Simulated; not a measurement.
# FeH2S2 (model structure) sheet: optical absorption, part 2 of 2

A sheet has no bulk dielectric constant, so the results for FeH2S2 (model structure) are given per area. The cell was made here by substitution or stacking, whether or not such a phase is known.

DFT, PBE, plane-wave PAW, default files, scalar-relativistic, independent-particle optical response without local fields.

So far: The starting structure; Relaxation.

### Step 3. Ground state and bands

First the ground state: is it a metal or has it a gap?

This step: DFT, PBE, plane-wave PAW, default files, scalar-relativistic, ground state.

The cell differs from the one that the last finished run ended in (c 33.463 → 20.200 Å).

input.yaml reads:

```yaml
crystal:
  lattice:
    - [3.7383338892, 0.0, 0.0]
    - [-1.8691669446, 3.2374921158, 0.0]
    - [0.0, 0.0, 20.2]
  atoms:
    - { symbol: Fe, position: [0.6666666667, 0.3333333333, 0.5], spin: 3.0 }
    - { symbol: S, position: [0.0, 0.0, 0.5613871728] }
    - { symbol: S, position: [0.3333333333, 0.6666666667, 0.4386128272] }
    - { symbol: H, position: [0.0, 0.0, 0.6285992462] }
    - { symbol: H, position: [0.3333333333, 0.6666666667, 0.3714007538] }
magnetization:
  spin_polarized: true
kpoints:
  mp_grid: { grid: [8, 8, 1] }
  band_path:
    path:
      - [0.0, 0.0, 0.0]
      - [0.5, 0.0, 0.0]
      - [0.33333333, 0.33333333, 0.0]
      - [0.0, 0.0, 0.0]
    npoints: 20
scf:
  occupations: { method: fermi_dirac, width: 0.05 }
  n_extra_bands: 11
hamiltonian:
  xc: pbe
  pseudopotentials: { kind: paw }
output:
  forces: true
  stress: true
  populations: true
  write_bands: true
  write_density: true
  write_potential: true
  elf: true
  volumetric_format: npy
```

Launch:

```
$ dft run input.yaml --threads 4 --pin off --max-ram 8192MiB --backend cpu --events-out ev --progress --plain --runs-dir out
```

Numbers of over 12 decimals in the logs are rounded to 6 here.

Log:

```text
[...]
Crystal: 5 atoms, lattice volume = 244.477 Å³
Basis set: ecut = 420 eV, 4795 PW (Γ), exchange–correlation on 50×50×288 points (8 copies of the dense FFT grid, shifted against one another)
Bands: 26, of which v1, the nominal top of the filled ones, is band 15 counted from 1 (14 counted from 0)
Symmetry: 12 space group operations
[...]
k-points: 10 of 64
[...]
Starting moments: Σ|m| = 3 μB on 1 of 5 sites
[...]
SCF iter   1: F=—  HF=-6316.889930 eV  |F-HF|=—  |Δ(HF+E_count)|=         —  Δρ=2.82e-2 (↑2.63e-2 ↓2.82e-2)  dr2=1.89e0  dr2_m=1.25e0  M=4.000 μB ∫|m|=4.011 μB  β_m=0.30  ethr=3.10e-3  ⟨swp⟩=8.7  Hψ=3125  notcnv=0
[...]
SCF iter  12: F=-6316.593621 eV  HF=-6316.593621 eV  |F-HF|=2.88e-9  |Δ(HF+E_count)|=   7.75e-9  Δρ=8.34e-7 (↑6.79e-7 ↓8.34e-7)  dr2=1.50e-9  dr2_m=7.19e-10  M=3.954 μB ∫|m|=3.990 μB  ethr=3.78e-11  ⟨swp⟩=13.8  Hψ=3853  notcnv=0
SCF 1 converged in 12 iterations: F = -6316.593621 eV  dr2 = 1.50e-9
[...]
WARN: The output density's exchange-correlation potential varies sharply where the density is thin. Do not read a vacuum level from v_tot or v_xc, or from such a field of the output density. On a cell that repeats whose density bears no net charge and no dipole along the vacuum's axis use v_es (v_loc + v_h of the components); under efield.dipole_correction with no amplitude use v_es + v_field, which holds any externa [...]
NSCF: frozen V_eff on 61 k-points
SCF converged after 12 iterations
Magnetization: 3.9536 μB (16.9768 up, 13.0232 down)
Absolute magnetization: 3.9901 μB (∫|ρ↑−ρ↓|, with the PAW one-centre terms)
[...]
Per-site moments (μB) at R_I (Å): [(3.370322, 1.026788), (0.042495, 0.560045), (0.042495, 0.560045), (0.00144677, 0.560045), (0.00144677, 0.560045)]
Free energy (F): -6316.593621 eV
[...]
Internal energy: -6316.578946 eV  (E = F + TS)
E sigma→0 (E₀):  -6316.586284 eV
Entropy (-TS):   -0.014675 eV (-2.935 meV/atom)
Fermi energy:    -0.629558 eV
[...]
--- Forces (eV/Å), atoms counted from 1 ---
  atom   1  Fe     0.00000000     0.00000000     0.00000000
  atom   2  S      0.00000000     0.00000000    -0.00471155
  atom   3  S      0.00000000    -0.00000000     0.00471155
  atom   4  H      0.00000000    -0.00000000     0.00534837
  atom   5  H     -0.00000000     0.00000000    -0.00534837
  max |Σ_I F_I| component: 1.16e-18 eV/Å
--- Stress (GPa, compression-positive) ---
       -0.012262       0.000000       0.000000
       -0.000000      -0.012262       0.000000
        0.000000       0.000000       0.010816
  P = ⅓ Tr σ = -0.0046 GPa (-0.046 kbar)
--- Band table (eV; the first three rows and the last of 20) ---
  k-point 0 ↑: bands = [... 11 lower, -3.9005, -3.0752, -2.1197, -2.1197, -0.7339, -0.7339, 1.2907, 1.9420, ... 7 higher]
  k-point 1 ↑: bands = [... 11 lower, -3.9791, -3.1692, -2.5737, -2.2575, -1.2090, -0.7729, 1.5848, 2.1019, ... 7 higher]
  k-point 2 ↑: bands = [... 11 lower, -4.1206, -3.4972, -2.9312, -2.6779, -1.9184, -0.7891, 2.1412, 2.5311, ... 7 higher]
  k-point 9 ↓: bands = [... 11 lower, -3.4975, -0.7698, -0.4795, -0.4791, 0.9890, 1.0161, 3.4102, 3.6386, ... 7 higher]
--- Löwdin populations: 5 sites ---
  site symbol       q [e]    m [muB]
     0     Fe     15.0834     3.4060
     1      S      6.4337     0.2755
     2      S      6.4337     0.2755
     3      H      0.8655    -0.0016
     4      H      0.8655    -0.0016
  spilling = 0.010608 (of n_electrons = 30.000000)
```

Elapsed: 5.3 s, on 4 threads of Intel Xeon Platinum 8488C (Sapphire Rapids), shared host; peak memory 0.76 GiB; 19 s of CPU time.

Read-outs, printed or worked out from the files:

* free energy: -6316.5936 eV
* Fermi energy: -0.6296 eV
* gap by band count: 0.2544 eV
* magnetization: 3.954 μB
* absolute magnetization: 3.990 μB
* site moments: 3.370, 0.04249, 0.04249, 0.001447, 0.001447 μB
* electrons: 30
* symmetry operations: 12
* gap on the path: 0.2460 eV

There is a gap, 0.25 eV on the path, so no carriers' term is needed. The cell is left with forces up to 0.01 eV/Å after its relaxation.

Both spins together. The electronic bands at the labelled points (eV, zero at the Fermi level; v1 is the highest filled band, c1 the lowest empty one):

```tsv
point	v4	v3	v2	v1	c1	c2	c3	c4
Γ	-1.21	-0.35	-0.10	-0.10	0.16	0.16	1.92	2.00
halfway	-1.97	-1.29	-0.31	-0.16	0.24	0.39	1.27	1.93
M	-2.49	-1.62	-0.50	-0.11	0.17	0.24	1.51	2.11
halfway	-2.46	-1.41	-0.68	-0.25	0.16	0.18	1.59	1.78
K	-2.45	-1.23	-1.23	-0.11	0.14	0.14	1.62	1.62
halfway	-2.22	-0.86	-0.70	-0.23	0.25	0.32	1.52	1.56
Γ	-1.21	-0.35	-0.10	-0.10	0.16	0.16	1.92	2.00
```

Spin density in the ca plane at fractional y = 0.667, with atoms of S and H within 0.2 Å of it.

Ten even steps from '0' (-0.004 e/Å³) to '9' (0.067 e/Å³), each cell a mean:
```
00000000000000000000000011476311211000000000
00000000000000000000000002698301211000000000
00000000000000000000001111466311211000000000
00000000000000000000012332122211111000000000
00000000000000000000013784100001110000000000
00000000000000000000002565200000000000000000
00000000000000000000000113200000000000000000
00000000000000000000012685200000000000000000
00000000000000000000013674100111110000000000
00000000000000000000011221123211111000000000
```
Atoms in or near the plane, at fractional coordinates: S at (0.44, 0.33), H at (0.37, 0.33).

Electrostatic potential energy in the ca plane at fractional y = 0.667, with atoms of S and H within 0.2 Å of it. With pseudopotentials it is smooth inside the atoms' cores, unlike the true potential.

Values in eV, 6 rows by 16 columns, each cell a mean:
```
  3   3   3   3   3   3   3   2  -3  -3   0   2   3   3   3   3
  3   3   3   3   3   3   3   2  -2  -2   1   3   3   3   3   3
  3   3   3   3   3   2  -1 -14  -3   2   3   3   3   3   3   3
  3   3   3   3   3  -3 -21 -28 -11   3   3   3   3   3   3   3
  3   3   3   3   3  -1 -14 -27  -9   3   3   3   3   3   3   3
  3   3   3   3   3   2   1  -5  -1   1   2   3   3   3   3   3
```
Atoms in or near the plane, at fractional coordinates: S at (0.44, 0.33), H at (0.37, 0.33).

### Step 4. Spectrum

The spectrum is a sum over vertical transitions between filled and empty bands at the fixed density, so many empty bands are needed.

This step: DFT, PBE, plane-wave PAW, default files, scalar-relativistic, independent-particle optical response without local fields.

input.yaml, the sections that differ from step 3:

```yaml
kpoints:
  mp_grid: { grid: [8, 8, 1] }
scf:
  occupations: { method: gaussian, width: 0.02 }
output:
  optics:
    e_range: [0, 20]
    de: 0.05
    sigma: 0.1
    nscf_kmesh: { grid: [12, 12, 1] }
    bands: { spectra_wanted_up_to: 20 }
# crystal, magnetization, hamiltonian: as in step 3
```

Log:

```text
[...]
Crystal: 5 atoms, lattice volume = 244.477 Å³
Basis set: ecut = 420 eV, 4795 PW (Γ)
Bands: 22, of which v1, the nominal top of the filled ones, is band 15 counted from 1 (14 counted from 0)
Symmetry: 12 space group operations
[...]
k-points: 10 of 64
[...]
Starting moments: Σ|m| = 3 μB on 1 of 5 sites
[...]
SCF iter   1: F=—  HF=-6316.870880 eV  |F-HF|=—  |Δ(HF+E_count)|=         —  Δρ=2.81e-2 (↑2.64e-2 ↓2.81e-2)  dr2=1.89e0  dr2_m=1.25e0  M=4.000 μB ∫|m|=4.011 μB  β_m=0.30  ethr=3.10e-3  ⟨swp⟩=8.9  Hψ=2670  notcnv=0
[...]
SCF iter  17: F=-6316.590153 eV  HF=-6316.590153 eV  |F-HF|=9.09e-12  |Δ(HF+E_count)|=  3.64e-12  Δρ=4.37e-8 (↑1.98e-8 ↓4.37e-8)  dr2=3.03e-12  dr2_m=1.74e-12  M=4.000 μB ∫|m|=4.037 μB  ethr=1.00e-12  ⟨swp⟩=9.2  Hψ=1949  notcnv=0
SCF 1 converged in 17 iterations: F = -6316.590153 eV  dr2 = 3.03e-12
[...]
output.optics: what the bands over the 101 summed would add to eps1, eps2 and the energy-loss function is held between a lower and an upper bound (7 Lanczos steps). eps1, eps2 and their loss function (loss_summed_bands) are given on every row as the summed bands alone make them. Along an axis, on a row where the two bounds hold the loss function to about 1 % of the greater of itself and 0.5 % of |1/eps|, its cell (loss_completed) is given, with the completed eps1 and eps2 that it is formed of (a cell that is left empty reads nan in the table and null in the record). The two bounds hold it so along every axis on all 401 rows up to 20.000 eV. [rest of the remark cut]
SCF converged after 17 iterations
Magnetization: 4.0000 μB (17.0000 up, 13.0000 down)
Absolute magnetization: 4.0372 μB (∫|ρ↑−ρ↓|, with the PAW one-centre terms)
[...]
Per-site moments (μB) at R_I (Å): [(3.395061, 1.026788), (0.044314, 0.560045), (0.044314, 0.560045), (0.00145585, 0.560045), (0.00145585, 0.560045)]
Free energy (F): -6316.590153 eV
[...]
Internal energy: -6316.590153 eV  (E = F + TS)
E sigma→0 (E₀):  -6316.590153 eV
Fermi energy:    -0.626181 eV
[...]
--- Band table (eV; the first three rows and the last of 20) ---
  k-point 0 ↑: bands = [... 11 lower, -3.9435, -3.0975, -2.1215, -2.1215, -0.7537, -0.7537, 1.2914, 1.9450, ... 3 higher]
  k-point 1 ↑: bands = [... 11 lower, -4.0203, -3.1892, -2.5855, -2.2644, -1.2285, -0.7902, 1.5856, 2.1047, ... 3 higher]
  k-point 2 ↑: bands = [... 11 lower, -4.1597, -3.5274, -2.9573, -2.6933, -1.9406, -0.8034, 2.1419, 2.5325, ... 3 higher]
  k-point 9 ↓: bands = [... 11 lower, -3.4898, -0.7829, -0.4970, -0.4952, 0.9782, 1.0075, 3.4138, 3.6415, ... 3 higher]
```

The job ended after 33 s (4 threads; peak memory 1.6 GiB; 2.1 min of CPU time).

This step gave:

- magnetization: 4 μB
- absolute magnetization: 4.037 μB
- site moments: 3.395, 0.04431, 0.04431, 0.001456, 0.001456 μB
- static polarisability along x: 13.82 Å
- onset (0.5 % absorbance, or the direct gap if higher): 0.2441 eV
- strongest absorbance peak: 10.52 eV
- peak absorbance: 12.55 %
- least direct gap on the mesh: 0.2441 eV
- bands summed: 101
- spectra valid up to: 26.38 eV
- program's estimate of the k-sum error in Im epsilon: 0.1 %
- electrons in the f-sum: 17.35

The absorbance of the free sheet, E ∥ x or y has structure finer than the step of the table below, so its rows give means over 0.5 eV, whole bins alone (the curve runs from 0 to 20 eV). Peaks (eV: height): 3.45: 7.28, 4.45: 8.33, 7.15: 12.3, 7.60: 12.1, 8.80: 12.0, 10.50: 12.5, 13.90: 8.14.

Absorbance of the free sheet, E ∥ x or y against photon energy; means over each step:

```tsv
photon energy (eV)	absorbance of the free sheet, E ∥ x or y (%)
0.5	3.61
1.0	0.0796
1.5	1.12
2.0	1.29
2.5	0.674
3.0	2.67
3.5	6.29
4.0	4.77
4.5	6.61
5.0	6.04
5.5	3.26
6.0	4.74
6.5	10.4
7.0	11.8
7.5	11.5
8.0	10.7
8.5	9.55
9.0	10.9
9.5	9.41
10.0	9.80
10.5	11.4
11.0	9.49
11.5	8.41
12.0	7.51
12.5	7.21
13.0	6.71
13.5	7.37
14.0	7.27
14.5	6.08
15.0	5.55
15.5	4.38
16.0	3.57
16.5	3.24
17.0	3.27
17.5	3.14
18.0	2.68
18.5	2.55
19.0	2.28
19.5	2.03
```

The Im polarisability per area, E ∥ x or y has structure finer than the step of the table below, so its rows give means over 0.5 eV, whole bins alone (the curve runs from 0 to 20 eV). Peaks (eV: height): 0.50: 19.3, 3.45: 3.58, 7.15: 3.10.

Im polarisability per area, E ∥ x or y against photon energy; means over each step:

```tsv
photon energy (eV)	Im polarisability per area, E ∥ x or y (Å)
0.5	12.7
1.0	0.157
1.5	1.15
2.0	1.06
2.5	0.428
3.0	1.42
3.5	3.02
4.0	1.97
4.5	2.49
5.0	2.03
5.5	0.968
6.0	1.31
6.5	2.82
7.0	3.03
7.5	2.72
8.0	2.36
8.5	1.96
9.0	2.15
9.5	1.72
10.0	1.71
10.5	1.93
11.0	1.51
11.5	1.26
12.0	1.07
12.5	0.979
13.0	0.871
13.5	0.928
14.0	0.883
14.5	0.703
15.0	0.617
15.5	0.466
16.0	0.364
16.5	0.319
17.0	0.313
17.5	0.291
18.0	0.241
18.5	0.222
19.0	0.193
19.5	0.167
```

The Re polarisability per area, E ∥ x or y by photon energy:

photon energy (eV), Re polarisability per area, E ∥ x or y (Å) and a bar from the least value:
```
        0       13.8 ##############################
        1        0.2 ###
        2        1.4 #####
        3        3.8 ##########
        4        1.5 #####
        5        0.6 ###
        6        2.4 #######
        7        0.8 ####
        8       -0.3 ##
        9       -0.4 #
       10       -0.4 #
       11       -1.1 
       12       -0.9 
       13       -0.7 #
       14       -0.9 
       15       -0.9 
       16       -0.7 #
       17       -0.6 #
       18       -0.6 #
       19       -0.5 #
       20       -0.4 #
```

### Step 5. What came out

| Item | Value |
| --- | --- |
| gap on the path | 0.246 eV |
| static polarisability along x | 13.8 Å |
| onset (0.5 % absorbance, or the direct gap if higher) | 0.244 eV |
| strongest absorbance peak | 10.5 eV |
| peak absorbance | 12.6 % |

At this level (PBE, independent particles) the FeH2S2 sheet has a static in-plane polarisability of 13.82 Å and absorbs 0.8 % of green light at normal incidence. Lines 0.1 eV wide carry a tail of absorption under the direct gap, past the threshold already at 0.19 eV. In the base run the highest peak of the absorbance is 12.6 % of normally incident light, at 10.52 eV (E ∥ x, up to 20 eV). Excitons and phonon-assisted transitions are missing, and so are local fields; PBE gaps are as a rule too small, which pulls the onset down and the polarisability up. In the base run ε includes the program's bounded estimate of what the bands above those summed add. The magnetic state comes from one start and need not be the lowest. In the base run the cell is 20.2 Å high, and the in-plane polarisability is (ε − 1) times that height over 4π; a run in another cell uses its own height.

[Logs are printed without paths, hosts, clocks, repeated set-up lines and the standing remarks that a program may print on its own settings, such as how far it seeks lower states.]

[Hosts, paths, dates, database ids (printed as entryN), source tags and the programs' standing remarks are cut or masked in the printed files.]
